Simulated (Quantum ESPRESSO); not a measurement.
# MnRh: the choice of functional, part 3 of 3

Two starts of MnRh are run at each rung of the functional.

Quantum ESPRESSO 7.5; LDA; plane waves with GBRV 1.5 LDA potentials, no spin-orbit coupling (settings of the first rung).

So far, largest spin moment in the atom's sphere (μB): step 2 (rung 1, start ferro +, LDA GBRV, Quantum ESPRESSO) 2.91; step 10 (rung 5, start ferro +, revPBE GBRV PBE, Quantum ESPRESSO) 3.28; step 11 (rung 5, start antiferro q=(1/2,1/2,1/2) +-, revPBE GBRV PBE, Quantum ESPRESSO) 3.21; step 12 (rung 6, start ferro +, RPBE GBRV PBE, Quantum ESPRESSO) 3.29; step 13 (rung 6, start antiferro q=(1/2,1/2,1/2) +-, RPBE GBRV PBE, Quantum ESPRESSO) 3.22.

### 14. What a mistake does

Level of this step: WC; plane waves with GBRV 1.5 PBE potentials, no spin-orbit coupling (Quantum ESPRESSO).

As a test, an input with a fault in it is run.

The input, pw.in:

```
&CONTROL
  calculation = 'scf'
  prefix = 'pwscf'
  outdir = './tmp'
  pseudo_dir = './pseudo'
  disk_io = 'nowf'
  tprnfor = .true.
  tstress = .true.
/
&SYSTEM
  ibrav = 0
  nat = 2
  ntyp = 2
  ecutwfc = 8
  ecutrho = 280
  nbnd = 24
  input_dft = 'wc'
  occupations = 'smearing'
  smearing = 'fd'
  degauss = 0.00999582
  nspin = 2
  starting_magnetization(1) = 0.2333
  starting_magnetization(2) = 0
/
&ELECTRONS
  conv_thr = 4d-09
  electron_maxstep = 60
  mixing_beta = 0.3
/
ATOMIC_SPECIES
Mn     54.9380 mn_pbe_v1.5.uspp.F.UPF
Rh    102.9055 rh_pbe_v1.4.uspp.F.UPF
CELL_PARAMETERS angstrom
   2.7789296501    0.0000000000    0.0000000000
   0.0000000000    2.7789296501    0.0000000000
   0.0000000000    0.0000000000    3.5600000000
ATOMIC_POSITIONS crystal
Mn      0.0000000000    0.0000000000    0.0000000000
Rh      0.5000000000    0.5000000000    0.5000000000
K_POINTS automatic
10 10 10 0 0 0
```

Run with:

```sh
$ OMP_NUM_THREADS=1 mpirun -n 2 pw.x -nk 2 -in pw.in > pw.out
```

The program printed:

```text
[banner, memory and clock lines left out]
Program PWSCF v.7.5 starts

     IMPORTANT: XC functional enforced from input :
     Exchange-correlation= WC
                           (   1   4  11   4   0   0   0)
     Any further DFT definition will be discarded
     Please, verify this is what you really want

     Message from routine setup:
     using ibrav=0 with symmetry is DISCOURAGED, use correct ibrav instead

     bravais-lattice index     =            0
     lattice parameter (alat)  =       5.2514  a.u.
     unit-cell volume          =     185.5247 (a.u.)^3
     number of atoms/cell      =            2
     number of atomic types    =            2
     number of electrons       =        30.00
     number of Kohn-Sham states=           24
     kinetic-energy cutoff     =       8.0000  Ry
     charge density cutoff     =     280.0000  Ry
     scf convergence threshold =      4.0E-09
     mixing beta               =       0.3000
     number of iterations used =            8  plain     mixing
     Exchange-correlation= WC
                           (   1   4  11   4   0   0   0)

     [... lines left out ...]
     PseudoPot. # 1 for Mn read from file:
     mn_pbe_v1.5.uspp.F.UPF
     Pseudo is Ultrasoft + core correction, Zval = 15.0

     PseudoPot. # 2 for Rh read from file:
     rh_pbe_v1.4.uspp.F.UPF
     Pseudo is Ultrasoft + core correction, Zval = 15.0

     atomic species   valence    mass     pseudopotential
     Mn               15.00    54.93800     Mn( 1.00)
     Rh               15.00   102.90550     Rh( 1.00)

     Starting magnetic structure
     atomic species   magnetization
     Mn              0.233
     Rh              0.000

     16 Sym. Ops., with inversion, found

   Cartesian axes

     site n.     atom                  positions (alat units)
         1        Mn     tau(   1) = (   0.0000000   0.0000000   0.0000000  )
         2        Rh     tau(   2) = (   0.5000000   0.5000000   0.6405344  )

     number of k points=   126  Fermi-Dirac smearing, width (Ry)=  0.0100

     Number of k-points >= 100: set verbosity='high' to print them.

     Dense  grid:    14667 G-vectors     FFT dimensions: (  27,  27,  36)

     Smooth grid:      545 G-vectors     FFT dimensions: (   9,   9,  15)

     Check: negative core charge=   -0.000032
     Generating pointlists ...
     new r_m :   0.3936 (alat units)  2.0668 (a.u.) for type    1
     new r_m :   0.3936 (alat units)  2.0668 (a.u.) for type    2

     Initial potential from superposition of free atoms

     starting charge      28.9998, renormalised to      30.0000

     negative rho (up, down):  2.792E-02 2.801E-02
     Starting wfcs are   25 randomized atomic wfcs

     Self-consistent Calculation

     iteration #  1     ecut=     8.00 Ry     beta= 0.30
     Davidson diagonalization with overlap
     ethr =  1.00E-02,  avg # of iterations =  5.0

     negative rho (up, down):  2.395E-02 2.401E-02

     total energy              =    -335.18621205 Ry
     estimated scf accuracy    <      42.88858292 Ry

     total magnetization       =     0.24 Bohr mag/cell
     absolute magnetization    =     0.36 Bohr mag/cell

     [... further iterations left out ...]

     iteration # 14     ecut=     8.00 Ry     beta= 0.30
     Davidson diagonalization with overlap
     ethr =  1.79E-11,  avg # of iterations =  2.0

     negative rho (up, down):  1.230E-02 1.230E-02

     Magnetic moment per site  (integrated on atomic sphere of radius R)
     atom   1 (R=0.394)  charge= 12.4565  magn= -0.0002
     atom   2 (R=0.394)  charge= 12.0384  magn=  0.0000

     End of self-consistent calculation

     Number of k-points >= 100: set verbosity='high' to print the bands.

     the Fermi energy is    30.7841 ev

!    total energy              =    -322.80673280 Ry
     estimated scf accuracy    <          2.7E-10 Ry
     smearing contrib. (-TS)   =      -0.00764894 Ry
     internal energy E=F+TS    =    -322.79908386 Ry

     The total energy is F=E-TS. E is the sum of the following terms:
     one-electron contribution =     -11.16011810 Ry
     hartree contribution      =      19.51038088 Ry
     xc contribution           =     -44.05146704 Ry
     ewald contribution        =    -287.09787960 Ry

     total magnetization       =    -0.00 Bohr mag/cell
     absolute magnetization    =     0.00 Bohr mag/cell

     convergence has been achieved in  14 iterations

     negative rho (up, down):  1.230E-02 1.230E-02

     Forces acting on atoms (cartesian axes, Ry/au):

     atom    1 type  1   force =     0.00000000    0.00000000    0.00000000
     atom    2 type  2   force =     0.00000000    0.00000000    0.00000000

     Total force =     0.000000     Total SCF correction =     0.000000

     Computing stress (Cartesian axis) and pressure

     negative rho (up, down):  1.230E-02 1.230E-02
          total   stress  (Ry/bohr**3)                   (kbar)     P=   -48327.49
  -0.32914029   0.00000000   0.00000000       -48418.21        0.00        0.00
   0.00000000  -0.32914029   0.00000000            0.00   -48418.21        0.00
   0.00000000   0.00000000  -0.32729014            0.00        0.00   -48146.04
```

It took 11 s on 2 MPI ranks of Arm Neoverse V1, shared host; peak memory 0.18 GiB; 21 s of CPU time.

The run converged, but its input is faulty, so its numbers are not to be trusted.

The fault in the input: a cutoff far too low.

### 15. The rungs together

Ladder, by row:

```
rung  functional       potentials  state from the first start  state from the second start  second less first (meV a seeded atom)  moment, first (μB)  moment, second (μB)  CPU time (s)
   1         LDA     GBRV 1.5 LDA               ferromagnetic            antiferromagnetic                                 -181.3               2.908                 2.88         412.9
   2      PBEsol  GBRV 1.5 PBEsol               ferromagnetic            antiferromagnetic                                 -174.3               3.199                3.118         397.4
   3         PBE     GBRV 1.5 PBE               ferromagnetic            antiferromagnetic                                 -172.5                3.24                3.165         402.9
   4          WC     GBRV 1.5 PBE               ferromagnetic            antiferromagnetic                                 -176.2               3.212                3.132         405.8
   5      revPBE     GBRV 1.5 PBE               ferromagnetic            antiferromagnetic                                 -169.8               3.282                3.209         381.7
   6        RPBE     GBRV 1.5 PBE               ferromagnetic            antiferromagnetic                                 -168.8               3.294                3.223         400.1
```

### 16. Results

* range of the largest moment, first start: 2.91 to 3.29 μB; second start 2.88 to 3.22 μB
* range of CPU time: 6.4 min to 6.9 min
* range of the energy difference: -181 to -169 meV a seeded atom

What this shows: For the first start the functionals give moments from 2.91 to 3.29 μB; all use the same cell, so differences in their own lattice constants don't enter. Rungs 4, 5 and 6 use pseudopotentials made with another functional. Energies are free energies at an electronic temperature of 1580 K, which lowers moments and differences where the moments are itinerant.

[Logs and program files are shortened in this print: banners, set-up blocks, solver, clock and traceback lines can be left out without a mark of their own.]

[Logs are printed without paths, hosts, clocks, repeated set-up lines and the standing remarks that a program may print on its own settings, such as how far it seeks lower states.]

[Hosts, paths, dates, database ids (printed as entryN), source tags and the programs' standing remarks are cut or masked in the printed files.]

[Where a cell is said to come from a database of computed structures, the database is the Materials Project.]
